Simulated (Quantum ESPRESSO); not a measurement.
# SiO2 (Stishovite): functionals and potentials for phonons, part 2 of 5

Aim: how far do the phonons of SiO2 (Stishovite) hang on the functional and the potentials?

Quantum ESPRESSO 7.5; DFT LDA, scalar-relativistic, plane waves, PseudoDojo norm-conserving pseudopotentials.

So far. Step 2 (A probe with smearing): A gap of 5.7 eV opens on this mesh, so the crystal is taken as an insulator; the start stands at -5.9 GPa. Step 4 (Self-consistent run for the response): The cell stands at -0.056 GPa, close enough for phonons.

**5. Zone-centre response**

At q = 0 one unit cell holds all displacements; symmetry groups them into irreducible representations that are solved one by one. The response to a field gives ε∞ and the Born charges, which polar modes need.

The input, ph.in:

```
phonons
&inputph
   prefix = 'x'
   outdir = './tmp'
   fildyn = 'g.dyn'
   tr2_ph = 1.0d-18
   epsil = .true.
/
0.000000000000 0.000000000000 0.000000000000
```

Launch:

```sh
OMP_NUM_THREADS=1 mpirun -n 8 ph.x -nk 8 -in ph.in > ph.out
```

Output:

```text
[banners, grids, parts of the stress and lines that vanish by symmetry left out]
[banner, memory and clock lines left out]
Program PHONON v.7.5

     ./tmp/x.save/

     IMPORTANT: XC functional enforced from input :
     Exchange-correlation= PW
                           (   1   4   0   0   0   0   0)
     Any further DFT definition will be discarded
     Please, verify this is what you really want

     G-vector sticks info

     Reading collected, re-writing distributed wavefunctions in ./tmp/

     Number and degeneracy of irreps per q-point
       N         xq(1)         xq(2)         xq(3)   N irreps
       1   0.000000000   0.000000000   0.000000000      13
        1   1   1   1   2   1   1   1   1   2   2   2   2

     Calculation of q =    0.0000000   0.0000000   0.0000000

     phonons

     bravais-lattice index     =            6
     lattice parameter (alat)  =       7.8336  a.u.
     unit-cell volume          =     307.9429 (a.u.)^3
     number of atoms/cell      =            6
     number of atomic types    =            2
     kinetic-energy cut-off    =      84.0000  Ry
     charge density cut-off    =     336.0000  Ry
     convergence threshold     =      1.0E-18
     beta                      =       0.7000
     number of iterations used =            4
     Exchange-correlation= PW
                           (   1   4   0   0   0   0   0)

     celldm(1)=    7.83359  celldm(2)=    0.00000  celldm(3)=    0.64060
     celldm(4)=    0.00000  celldm(5)=    0.00000  celldm(6)=    0.00000

     crystal axes: (cart. coord. in units of alat)
               a(1) = (  1.0000  0.0000  0.0000 )
               a(2) = (  0.0000  1.0000  0.0000 )
               a(3) = (  0.0000  0.0000  0.6406 )

     reciprocal axes: (cart. coord. in units 2 pi/alat)
               b(1) = (  1.0000  0.0000  0.0000 )
               b(2) = (  0.0000  1.0000  0.0000 )
               b(3) = (  0.0000  0.0000  1.5610 )

     Atoms inside the unit cell:

     Cartesian axes

     site n.  atom      mass           positions (alat units)
        1  Si     28.0850   tau(    1) = (    0.00000    0.00000    0.00000  )
        2  Si     28.0850   tau(    2) = (    0.50000    0.50000    0.32030  )
        3  O      15.9990   tau(    3) = (    0.30562    0.30562    0.00000  )
        4  O      15.9990   tau(    4) = (    0.19438    0.80562    0.32030  )
        5  O      15.9990   tau(    5) = (    0.69438    0.69438    0.00000  )
        6  O      15.9990   tau(    6) = (    0.80562    0.19438    0.32030  )

     Computing dynamical matrix for
                    q = (   0.0000000   0.0000000   0.0000000 )

     17 Sym.Ops. (with q -> -q+G )

     G cutoff =  522.2777  (  32029 G-vectors)     FFT grid: ( 48, 48, 30)
     number of k points=    75
                       cart. coord. in units 2pi/alat
        k(    1) = (   0.0000000   0.0000000   0.0000000), wk =   0.0039062
        k(    2) = (   0.0000000   0.0000000   0.1951294), wk =   0.0078125
        k(    3) = (   0.0000000   0.0000000   0.3902588), wk =   0.0078125
        [... further k-points left out ...]

     PseudoPot. # 1 for Si read from file:
     ./pseudo/Si.upf
     Pseudo is Norm-conserving + core correction, Zval =  4.0

     PseudoPot. # 2 for O  read from file:
     ./pseudo/O.upf
     Pseudo is Norm-conserving + core correction, Zval =  6.0

     Mode symmetry, D_4h(4/mmm) point group:

     Electric field:
     Dielectric constant
     Born effective charges as d Force / d E

     Atomic displacements:
     There are   13 irreducible representations

     Representation     1      1 modes -  To be done

     Representation     2      1 modes -  To be done

[...]
Representation    12      2 modes -  To be done

     Representation    13      2 modes -  To be done

     Alpha used in Ewald sum =   2.8000

     Electric Fields Calculation

      iter #   1   av.it.:   6.5
      thresh= 1.000E-02 alpha_mix =  0.700 |ddv_scf|^2 =  1.740E-08

      [... iterations left out ...]
      iter #   8   av.it.:  11.9
      thresh= 7.099E-10 alpha_mix =  0.700 |ddv_scf|^2 =  6.372E-19

     End of electric fields calculation

          Dielectric constant in cartesian axis

          (       3.322199867       0.000000000       0.000000000 )
          (       0.000000000       3.322199867       0.000000000 )
          (       0.000000000       0.000000000       3.491563884 )

          Effective charges (d Force / dE) in cartesian axis without acoustic sum rule applied (asr)

           atom    1  Si    Mean Z*:        3.87219
      Ex  (        3.78911        0.34635        0.00000 )
      Ey  (        0.34635        3.78911        0.00000 )
      Ez  (        0.00000        0.00000        4.03835 )
           atom    2  Si    Mean Z*:        3.87219
      Ex  (        3.78911       -0.34635        0.00000 )
      Ey  (       -0.34635        3.78911        0.00000 )
      Ez  (        0.00000        0.00000        4.03835 )
           atom    3  O     Mean Z*:       -1.93604
      Ex  (       -1.89442       -0.55448        0.00000 )
      Ey  (       -0.55448       -1.89442        0.00000 )
      Ez  (       -0.00000       -0.00000       -2.01928 )
           atom    4  O     Mean Z*:       -1.93604
      Ex  (       -1.89442        0.55448        0.00000 )
      Ey  (        0.55448       -1.89442       -0.00000 )
      Ez  (        0.00000        0.00000       -2.01928 )
           atom    5  O     Mean Z*:       -1.93604
      Ex  (       -1.89442       -0.55448        0.00000 )
      Ey  (       -0.55448       -1.89442       -0.00000 )
      Ez  (        0.00000        0.00000       -2.01928 )
           atom    6  O     Mean Z*:       -1.93604
      Ex  (       -1.89442        0.55448        0.00000 )
      Ey  (        0.55448       -1.89442        0.00000 )
      Ez  (        0.00000        0.00000       -2.01928 )

          Effective charges Sum: Mean:        0.00023
              0.00054        0.00000        0.00000
             -0.00000        0.00054        0.00000
              0.00000        0.00000       -0.00040

          Effective charges (d Force / dE) in cartesian axis with asr applied:
           atom    1  Si    Mean Z*:        3.87215
      E*x (        3.78902        0.34635        0.00000 )
      E*y (        0.34635        3.78902        0.00000 )
      E*z (        0.00000        0.00000        4.03842 )
           atom    2  Si    Mean Z*:        3.87215
      E*x (        3.78902       -0.34635        0.00000 )
      E*y (       -0.34635        3.78902        0.00000 )
      E*z (        0.00000        0.00000        4.03842 )
           atom    3  O     Mean Z*:       -1.93608
[...]
atom    4  O     Mean Z*:       -1.93608
[...]
atom    5  O     Mean Z*:       -1.93608
[...]
atom    6  O     Mean Z*:       -1.93608
[...]
Representation #   1 mode #   1

     Self-consistent Calculation

[...]
[... iterations left out ...]
[...]
End of self-consistent calculation

     Convergence has been achieved

     Representation #   2 mode #   2

     Self-consistent Calculation

[...]
End of self-consistent calculation

     Convergence has been achieved

[...]
Convergence has been achieved

[...]
Convergence has been achieved

     Representation #   5 modes #   5   6

[...]
Convergence has been achieved

[...]
Convergence has been achieved

[...]
Convergence has been achieved

     Representation #   8 mode #   9

[...]
Convergence has been achieved

     Representation #   9 mode #  10

[...]
Convergence has been achieved

     Representation #  10 modes #  11  12

[...]
Convergence has been achieved

     Representation #  11 modes #  13  14

[...]
Convergence has been achieved

     Representation #  12 modes #  15  16

     Self-consistent Calculation

[...]
[... iterations left out ...]
[...]
End of self-consistent calculation

     Convergence has been achieved

     Representation #  13 modes #  17  18

     Self-consistent Calculation

      iter #   1   av.it.:   5.5
      thresh= 1.000E-02 alpha_mix =  0.700 |ddv_scf|^2 =  6.154E-08

      [... iterations left out ...]
      iter #   8   av.it.:  12.5
      thresh= 5.183E-10 alpha_mix =  0.700 |ddv_scf|^2 =  2.046E-19

     End of self-consistent calculation

     Convergence has been achieved

     Number of q in the star =    1
     List of q in the star:
          1   0.000000000   0.000000000   0.000000000

          Dielectric constant in cartesian axis

          (       3.322199867       0.000000000       0.000000000 )
          (       0.000000000       3.322199867       0.000000000 )
          (       0.000000000       0.000000000       3.491563884 )

          Effective charges (d Force / dE) in cartesian axis without acoustic sum rule applied (asr)

           atom    1  Si    Mean Z*:        3.87219
      Ex  (        3.78911        0.34635        0.00000 )
      Ey  (        0.34635        3.78911        0.00000 )
      Ez  (        0.00000        0.00000        4.03835 )
           atom    2  Si    Mean Z*:        3.87219
      Ex  (        3.78911       -0.34635        0.00000 )
      Ey  (       -0.34635        3.78911        0.00000 )
      Ez  (        0.00000        0.00000        4.03835 )
           atom    3  O     Mean Z*:       -1.93604
      Ex  (       -1.89442       -0.55448        0.00000 )
      Ey  (       -0.55448       -1.89442        0.00000 )
      Ez  (       -0.00000       -0.00000       -2.01928 )
           atom    4  O     Mean Z*:       -1.93604
      Ex  (       -1.89442        0.55448        0.00000 )
      Ey  (        0.55448       -1.89442       -0.00000 )
      Ez  (        0.00000        0.00000       -2.01928 )
           atom    5  O     Mean Z*:       -1.93604
      Ex  (       -1.89442       -0.55448        0.00000 )
      Ey  (       -0.55448       -1.89442       -0.00000 )
      Ez  (        0.00000        0.00000       -2.01928 )
           atom    6  O     Mean Z*:       -1.93604
      Ex  (       -1.89442        0.55448        0.00000 )
      Ey  (        0.55448       -1.89442        0.00000 )
      Ez  (        0.00000        0.00000       -2.01928 )

          Effective charges Sum: Mean:        0.00023
              0.00054        0.00000        0.00000
             -0.00000        0.00054        0.00000
              0.00000        0.00000       -0.00040

          Effective charges (d Force / dE) in cartesian axis with asr applied:
           atom    1  Si    Mean Z*:        3.87215
[...]
atom    2  Si    Mean Z*:        3.87215
[...]
atom    3  O     Mean Z*:       -1.93608
[...]
atom    4  O     Mean Z*:       -1.93608
[...]
atom    5  O     Mean Z*:       -1.93608
      E*x (       -1.89451       -0.55448        0.00000 )
      E*y (       -0.55448       -1.89451       -0.00000 )
      E*z (        0.00000        0.00000       -2.01921 )
           atom    6  O     Mean Z*:       -1.93608
      E*x (       -1.89451        0.55448        0.00000 )
      E*y (        0.55448       -1.89451        0.00000 )
      E*z (        0.00000        0.00000       -2.01921 )

     Diagonalizing the dynamical matrix

     q = (    0.000000000   0.000000000   0.000000000 )

 **************************************************************************
     freq (    1) =      -0.153720 [THz] =      -5.127549 [cm-1]
     freq (    2) =       0.055131 [THz] =       1.838977 [cm-1]
     freq (    3) =       0.055131 [THz] =       1.838977 [cm-1]
     freq (    4) =       6.643270 [THz] =     221.595627 [cm-1]
     freq (    5) =      11.588228 [THz] =     386.541673 [cm-1]
     freq (    6) =      14.112362 [THz] =     470.737719 [cm-1]
     freq (    7) =      14.112362 [THz] =     470.737719 [cm-1]
     freq (    8) =      17.580032 [THz] =     586.406752 [cm-1]
     freq (    9) =      17.580032 [THz] =     586.406752 [cm-1]
     freq (   10) =      17.640349 [THz] =     588.418698 [cm-1]
     freq (   11) =      17.640349 [THz] =     588.418698 [cm-1]
     freq (   12) =      17.904602 [THz] =     597.233223 [cm-1]
     freq (   13) =      19.793321 [THz] =     660.234137 [cm-1]
     freq (   14) =      22.648798 [THz] =     755.482581 [cm-1]
     freq (   15) =      22.850730 [THz] =     762.218295 [cm-1]
     freq (   16) =      24.752447 [THz] =     825.652772 [cm-1]
     freq (   17) =      24.752447 [THz] =     825.652772 [cm-1]
     freq (   18) =      28.492287 [THz] =     950.400383 [cm-1]
 **************************************************************************

     Mode symmetry, D_4h(4/mmm) point group:

     freq (   1-   1) =         -5.1  [cm-1]   --> A_2u X_4' M_4'  I
     freq (   2-   3) =          1.8  [cm-1]   --> E_u  X_5' M_5'  I
     freq (   4-   4) =        221.6  [cm-1]   --> B_1g X_2  M_2   R
     freq (   5-   5) =        386.5  [cm-1]   --> B_1u X_2' M_2'
     freq (   6-   7) =        470.7  [cm-1]   --> E_u  X_5' M_5'  I
     freq (   8-   9) =        586.4  [cm-1]   --> E_g  X_5  M_5   R
     freq (  10-  11) =        588.4  [cm-1]   --> E_u  X_5' M_5'  I
     freq (  12-  12) =        597.2  [cm-1]   --> A_2g X_4  M_4
     freq (  13-  13) =        660.2  [cm-1]   --> A_2u X_4' M_4'  I
     freq (  14-  14) =        755.5  [cm-1]   --> A_1g X_1  M_1   R
     freq (  15-  15) =        762.2  [cm-1]   --> B_1u X_2' M_2'
     freq (  16-  17) =        825.7  [cm-1]   --> E_u  X_5' M_5'  I
     freq (  18-  18) =        950.4  [cm-1]   --> B_2g X_3  M_3   R
```

Wall time 8.1 min (8 MPI ranks of Arm Neoverse V2, shared host).

Read from the output:

```yaml
miss_of_the_charge_sum_rule: 5.40e-4 e
largest_acoustic_frequency_at_the_zone_centre_before_the_sum_rule: -5.13 cm⁻¹
highest_optical_zone_centre_mode_no_lo_to_term: 950.4 cm⁻¹
lowest_optical_zone_centre_mode: 221.6 cm⁻¹
mean_high_frequency_dielectric_constant: 3.379
largest_born_charge_in_size_third_of_the_trace: 3.872 e
```

Born charge (rows field, columns displacement), before the sum rule (e), principal values of the symmetric part by kind of site:

| atom | atoms with these values | low | middle | high | mean |
| --- | --- | --- | --- | --- | --- |
| Si1 | 2 | 3.44 | 4.04 | 4.14 | 3.87 |
| O3 | 4 | -2.45 | -2.02 | -1.34 | -1.94 |

In full for Si1:

```
3.79 0.35 0.00
0.35 3.79 0.00
0.00 0.00 4.04
```

High-frequency dielectric tensor:

```
3.32 0.00 0.00
0.00 3.32 0.00
0.00 0.00 3.49
```

The acoustic modes at Γ come out as far as 5.1 cm⁻¹ from zero, where they should vanish, a small numerical error; the Born charges miss their sum rule by 5.4e-4 e, which is good.

**6. Modes with the sum rule**

A rigid shift of the crystal must cost nothing, but grids and finite bases break this; the acoustic sum rule is imposed before the matrix is diagonalised again. With Born charges the intensities follow, and the static dielectric tensor.

The input, dynmat.in:

```
&input
   fildyn = 'g.dyn'
   asr = 'crystal'
   fileig = 'dynmat.eig'
   lperm = .true.
/
```

Launch:

```sh
dynmat.x -in dynmat.in > dynmat.out
```

Output:

```text
[banner, memory and clock lines left out]
Program DYNMAT v.7.5

     Reading Dynamical Matrix from file g.dyn
     ...Force constants read
     ...epsilon and Z* read
     Acoustic Sum Rule: || Z*(ASR) - Z*(orig)|| =    3.534735E-04
     Acoustic Sum Rule: ||dyn(ASR) - dyn(orig)||=    5.758900E-05
     A direction for q was not specified:TO-LO splitting will be absent

     Polarizability (A^3 units)
     multiply by 0.557760 for Clausius-Mossotti correction
         8.432635    0.000000    0.000000
         0.000000    8.432635    0.000000
         0.000000    0.000000    9.047649

     IR activities are in (D/A)^2/amu units

# mode   [cm-1]    [THz]      IR
    1     -0.00   -0.0000    0.0000
    2      0.00    0.0000    0.0000
    3      0.00    0.0000    0.0000
    4    221.60    6.6433    0.0000
    5    386.54   11.5882    0.0000
    6    470.74   14.1123   28.7997
    7    470.74   14.1123   28.7997
    8    586.41   17.5800    0.0000
    9    586.41   17.5800    0.0000
   10    588.42   17.6403    4.9712
   11    588.42   17.6403    4.9712
   12    597.23   17.9046    0.0000
   13    660.24   19.7936   50.3125
   14    755.48   22.6488    0.0000
   15    762.22   22.8507    0.0000
   16    825.65   24.7524   12.4896
   17    825.65   24.7524   12.4896
   18    950.40   28.4923    0.0000

Electronic dielectric permittivity tensor (relative, adimensional)
         3.322200    0.000000    0.000000
         0.000000    3.322200    0.000000
         0.000000    0.000000    3.491564

 ... with zone-center polar mode contributions
        10.924121    0.000000   -0.000000
        -0.000000   10.924121   -0.000000
        -0.000000   -0.000000    8.886025

  6) =      14.112312 [THz] =     470.736047 [cm-1]
[end of the log left out, with the tail of the file of modes that dynmat.x writes under the same name]
```

Run time: 0.47 s. Hardware: 1 thread.

This step gave:

```
mean static dielectric constant : 10.24
```

Unit eigenvectors of the mass-weighted matrix after the sum rule; no LO-TO term. Modes at Γ, with each element's share of the kinetic energy:

| mode | frequency (cm⁻¹) | Si % | O % |
| --- | --- | --- | --- |
| 1 | 0.0 | 47 | 53 |
| 2 | 0.0 | 47 | 53 |
| 3 | 0.0 | 47 | 53 |
| 4 | 221.6 | 0 | 100 |
| 5 | 386.5 | 81 | 19 |
| 6 | 470.7 | 44 | 56 |
| 7 | 470.7 | 44 | 56 |
| 8 | 586.4 | 0 | 100 |
| 9 | 586.4 | 0 | 100 |
| 10 | 588.4 | 63 | 37 |
| 11 | 588.4 | 63 | 37 |
| 12 | 597.2 | 0 | 100 |
| 13 | 660.2 | 53 | 47 |
| 14 | 755.5 | 0 | 100 |
| 15 | 762.2 | 19 | 81 |
| 16 | 825.6 | 46 | 54 |
| 17 | 825.6 | 46 | 54 |
| 18 | 950.4 | 0 | 100 |

Displacements in mode 4 (221.6 cm⁻¹), the largest set to 1:
```
Si1  0.00  0.00  0.00
Si2  0.00  0.00  0.00
O3   1.00 -1.00  0.00
O4  -1.00 -1.00  0.00
O5  -1.00  1.00  0.00
O6   1.00  1.00  0.00
```

Displacements in mode 8 (586.4 cm⁻¹), the largest set to 1:
```
Si1  0.00  0.00  0.00
Si2  0.00  0.00  0.00
O3   0.00  0.00 -0.04
O4   0.00  0.00  1.00
O5   0.00  0.00  0.04
O6   0.00  0.00 -1.00
```

Degenerate modes summed, no LO-TO term. Infrared lines, with heights relative to the strongest:

| position (cm⁻¹) | lines merged | IR intensity, relative |
| --- | --- | --- |
| 222 | 1 | 0.0 |
| 387 | 1 | 0.0 |
| 471 | 2 | 100 |
| 586 | 2 | 0.0 |
| 588 | 2 | 17 |
| 597 | 1 | 0.0 |
| 660 | 1 | 87 |
| 755 | 1 | 0.0 |
| 762 | 1 | 0.0 |
| 826 | 2 | 43 |
| 950 | 1 | 0.0 |

Static dielectric tensor (ions relaxed, fixed cell):

```
10.92  0.00  0.00
 0.00 10.92  0.00
 0.00  0.00  8.89
```

The rule moves no optical mode by more than 0.1 cm⁻¹.

**7. The LO-TO splitting (1 0 0)**

A longitudinal polar mode sets up a macroscopic field that stiffens it; the term hangs on the direction from which q goes to zero.

The input, dynmat.in:

```
&input
   fildyn = 'g.dyn'
   asr = 'crystal'
   fileig = 'dynmat.eig'
   q(1) = 1.0
   q(2) = 0.0
   q(3) = 0.0
/
```

Launch:

```sh
dynmat.x -in dynmat.in > dynmat.out
```

Output:

```text
[banner, memory and clock lines left out]
Program DYNMAT v.7.5

     Reading Dynamical Matrix from file g.dyn
     ...Force constants read
     ...epsilon and Z* read
     Acoustic Sum Rule: || Z*(ASR) - Z*(orig)|| =    3.534735E-04
     Acoustic Sum Rule: ||dyn(ASR) - dyn(orig)||=    5.758900E-05

     Polarizability (A^3 units)
     multiply by 0.557760 for Clausius-Mossotti correction
         8.432635    0.000000    0.000000
         0.000000    8.432635    0.000000
         0.000000    0.000000    9.047649

     IR activities are in (D/A)^2/amu units

# mode   [cm-1]    [THz]      IR
    1     -0.00   -0.0000    0.0000
    2     -0.00   -0.0000    0.0000
    3      0.00    0.0000    0.0000
    4    221.60    6.6433    0.0000
    5    386.54   11.5882    0.0000
    6    470.74   14.1123   28.7997
    7    565.48   16.9525    0.4965
    8    586.41   17.5800    0.0000
    9    586.41   17.5800    0.0000
   10    588.42   17.6403    4.9712
   11    597.23   17.9046    0.0000
   12    660.24   19.7936   50.3125
   13    704.13   21.1094    5.2267
   14    755.48   22.6488    0.0000
   15    762.22   22.8507    0.0000
   16    825.65   24.7524   12.4896
   17    950.40   28.4923    0.0000
   18   1041.53   31.2244   40.5374

[end of the log left out, with the tail of the file of modes that dynmat.x writes under the same name]
```

Wall time 0.47 s (1 thread).

Numbers from this step:

| Item | Value |
| --- | --- |
| highest mode moved by the LO-TO term | 1042 cm⁻¹ |

Zone-centre frequencies as printed; negative means imaginary. Modes:

| mode | frequency (cm⁻¹) |
| --- | --- |
| 1 | 0 |
| 2 | 0 |
| 3 | 0 |
| 4 | 221.6 |
| 5 | 386.5 |
| 6 | 470.7 |
| 7 | 565.5 |
| 8 | 586.4 |
| 9 | 586.4 |
| 10 | 588.4 |
| 11 | 597.2 |
| 12 | 660.2 |
| 13 | 704.1 |
| 14 | 755.5 |
| 15 | 762.2 |
| 16 | 825.6 |
| 17 | 950.4 |
| 18 | 1042 |

The field moves 3 modes; the highest of them now lies at 1042 cm⁻¹, where the highest that moved away lay at 826.

[end of part 2 of 5]

[Host names and launcher messages were left out of these logs when they were recorded.]

[Logs are printed without paths, hosts, clocks, repeated set-up lines and the standing remarks that a program may print on its own settings, such as how far it seeks lower states.]

[Hosts, paths, dates, database ids (printed as entryN), source tags and the programs' standing remarks are cut or masked in the printed files.]
